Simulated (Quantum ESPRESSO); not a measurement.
# KCoF3: parallel moments in the primitive cell

Wanted: the size of the moments of KCoF3 in the parallel state.

Main program and level: Quantum ESPRESSO 7.5; PBE; plane waves with GBRV 1.5 PBE potentials, no spin-orbit coupling.

Report form: the programs' logs are mostly left out.

### 1. The structure

Symmetry: Pm-3m, No. 221, cubic system. Conventional cell: a = 4.071 Å, b = 4.071 Å, c = 4.071 Å, α = 90.00°, β = 90.00°, γ = 90.00°. Nearest to K lie 12 F at 2.88 Å. Nearest to Co lie 6 F at 2.04 Å. F has 2 Co at 2.04 Å and 4 K at 2.88 Å nearest. Farther neighbours and most contacts between anions are not listed.

The cell comes from the Crystallography Open Database.

### 2. Run 1 (ferro +)

The signs are those of the starting moments on the seeded atoms, the atoms that are given a moment.

pw.in reads:

```
&CONTROL
  calculation = 'scf'
  prefix = 'pwscf'
  outdir = './tmp'
  pseudo_dir = './pseudo'
  disk_io = 'nowf'
/
&SYSTEM
  ibrav = 0
  nat = 5
  ntyp = 3
  ecutwfc = 40
  ecutrho = 280
  nbnd = 34
  occupations = 'smearing'
  smearing = 'fd'
  degauss = 0.00734986
  nspin = 2
  starting_magnetization(1) = 0
  starting_magnetization(2) = 0.1765
  starting_magnetization(3) = 0
/
&ELECTRONS
  conv_thr = 1d-08
  electron_maxstep = 150
  mixing_beta = 0.3
/
ATOMIC_SPECIES
K      39.0983 k_pbe_v1.4.uspp.F.UPF
Co     58.9332 co_pbe_v1.2.uspp.F.UPF
F      18.9984 f_pbe_v1.4.uspp.F.UPF
CELL_PARAMETERS bohr
   7.6930750534    0.0000000000    0.0000000000
   0.0000000000    7.6930750534    0.0000000000
   0.0000000000    0.0000000000    7.6930750534
ATOMIC_POSITIONS crystal
K       0.0000000000    0.0000000000    0.0000000000
Co      0.5000000000    0.5000000000    0.5000000000
F       0.0000000000    0.5000000000    0.5000000000
F       0.5000000000    0.0000000000    0.5000000000
F       0.5000000000    0.5000000000    0.0000000000
K_POINTS automatic
6 6 6 0 0 0
```

Started as:

```console
> OMP_NUM_THREADS=1 mpirun -n 2 pw.x -nk 2 -in pw.in > pw.out
```

The job ended after 24 s (2 MPI ranks of Arm Neoverse V1, shared host; peak memory 0.32 GiB; 49 s of CPU time).

Spin moment in the atom's sphere by atom:

```csv
atom,spin moment in the atom's sphere (μB)
K1,0.00
Co2,2.58
F3,0.09
F4,0.09
F5,0.09
```

Read from the output:

- smearing term TS: 0.1325 eV
- magnetization: 2.999 μB
- absolute magnetization: 3.024 μB
- final state: ferromagnetic

Spin density in the ac plane at fractional y = 0.500, with atoms of Co and F within 0.2 Å of it.

Ten even steps from '0' (0.0 e/Å³) to '9' (7.3 e/Å³), each cell a mean:
```
00000000000000
00000000000000
00000000000000
00000000000000
00000000000000
00000034100000
00000289400000
00000268300000
00000022000000
00000000000000
00000000000000
00000000000000
00000000000000
00000000000000
```
Columns run along a (4.1 Å), rows up along c (4.1 Å). Atoms in or near the plane, at fractional coordinates: Co at (0.50, 0.50), F at (0.00, 0.50), F at (0.50, 0.00).

Valence density in the ac plane at fractional y = 0.500, with atoms of Co and F within 0.2 Å of it. It is the smooth field of the valence electrons, not physical close to the nuclei.

Values in e/Å³, 14 rows by 14 columns, each cell a mean:
```
 0  0  0  0  1  3  9 11  5  1  0  0  0  0
 0  0  0  0  0  1  3  4  2  1  0  0  0  0
 0  0  0  0  0  0  1  1  1  0  0  0  0  0
 0  0  0  0  0  0  0  0  0  0  0  0  0  0
 1  1  0  0  0  1  2  2  1  0  0  0  1  1
 6  3  1  0  1  4 12 14  6  1  0  1  2  5
12  6  1  0  1  8 32 38 14  2  0  1  4 11
11  5  1  0  1  7 27 32 12  2  0  1  3  9
 4  2  1  0  1  2  7  8  4  1  0  0  1  3
 1  1  0  0  0  1  1  1  1  0  0  0  0  1
 0  0  0  0  0  0  0  0  0  0  0  0  0  0
 0  0  0  0  0  1  1  1  1  0  0  0  0  0
 0  0  0  0  1  2  5  6  3  1  0  0  0  0
 0  0  0  0  1  4 11 12  6  1  0  0  0  0
```
Columns run along a (4.1 Å), rows up along c (4.1 Å). Atoms in or near the plane, at fractional coordinates: Co at (0.50, 0.50), F at (0.00, 0.50), F at (0.50, 0.00).

### 3. Start 2: no spin polarisation

pw.in: that of step 2 with these lines changed.

```diff
@@ -13,3 +13,3 @@
   ecutrho = 280
-  nbnd = 34
+  nbnd = 33
   occupations = 'smearing'
@@ -17,6 +17,2 @@
   degauss = 0.00734986
-  nspin = 2
-  starting_magnetization(1) = 0
-  starting_magnetization(2) = 0.1765
-  starting_magnetization(3) = 0
 /
```

Wall time 13 s (2 MPI ranks); peak memory 0.18 GiB.

Numbers from this step:

- smearing term TS: 0.1194 eV
- final state: non-magnetic (no spin polarisation)

### 4. An input with a fault

As a test, an input with a fault in it is run.

pw.in: that of step 3 with these lines changed.

```diff
@@ -13,6 +13,8 @@
   ecutrho = 280
-  nbnd = 33
-  occupations = 'smearing'
-  smearing = 'fd'
-  degauss = 0.00734986
+  nbnd = 34
+  occupations = 'fixed'
+  nspin = 2
+  starting_magnetization(1) = 0
+  starting_magnetization(2) = 0.1765
+  starting_magnetization(3) = 0
 /
@@ -20,3 +22,3 @@
   conv_thr = 1d-08
-  electron_maxstep = 150
+  electron_maxstep = 100
   mixing_beta = 0.3
@@ -27,6 +29,6 @@
 F      18.9984 f_pbe_v1.4.uspp.F.UPF
-CELL_PARAMETERS bohr
-   7.6930750534    0.0000000000    0.0000000000
-   0.0000000000    7.6930750534    0.0000000000
-   0.0000000000    0.0000000000    7.6930750534
+CELL_PARAMETERS angstrom
+   4.0710000000    0.0000000000    0.0000000000
+   0.0000000000    4.0710000000    0.0000000000
+   0.0000000000    0.0000000000    4.0710000000
 ATOMIC_POSITIONS crystal
```

The job ended after 0.49 s (2 MPI ranks; peak memory 0.06 GiB).

The program refused the input before any cycle.

The program's message: “iosys (1): fixed occupations and lsda need tot_magnetization”

The fault put into the input: fixed occupations for a magnet without a total moment.

### 5. Energies of the orders

An order is kept where moments of 0.15 μB or more survive with the typed signs; meshes match where a doubled cell samples the same k points as the first cell.

Orders:

```
               start    final state  typed order kept  energy over the lowest (meV a seeded atom)  largest site moment (μB)  net moment (μB a cell of the first run)  mesh matched  CPU time (s)
             ferro +  ferromagnetic               yes                                           0                     2.582                                    2.999           yes         48.57
no spin polarisation   non-magnetic                 -                                       785.8                         0                                        0           yes         25.16
```

### 6. Results

```json
{"state found": "ferromagnetic (from ferro +)", "largest site moment": "2.58 μB", "state without moments": "786 meV a seeded atom higher"}
```

**Reading.** No opposed start was run, so this says nothing of the order that the crystal takes. Energies are free energies at an electronic temperature of 1160 K, which lowers moments and differences where the moments are itinerant. No Hubbard term acts here. In such compounds local and semilocal functionals without one often delocalise the d electrons, and can shrink or lose moments and miss the size, sign and order of the couplings. The smearing term is large for its width, so states at the Fermi level are partly filled: at this level the cell is a metal or has a gap of a few widths at most.

[Logs and program files are shortened in this print: banners, set-up blocks, solver, clock and traceback lines can be left out without a mark of their own.]

[Logs are printed without paths, hosts, clocks, repeated set-up lines and the standing remarks that a program may print on its own settings, such as how far it seeks lower states.]

[Hosts, paths, dates, database ids (printed as entryN), source tags and the programs' standing remarks are cut or masked in the printed files.]

[Where a cell is said to come from a database of computed structures, the database is the Materials Project.]
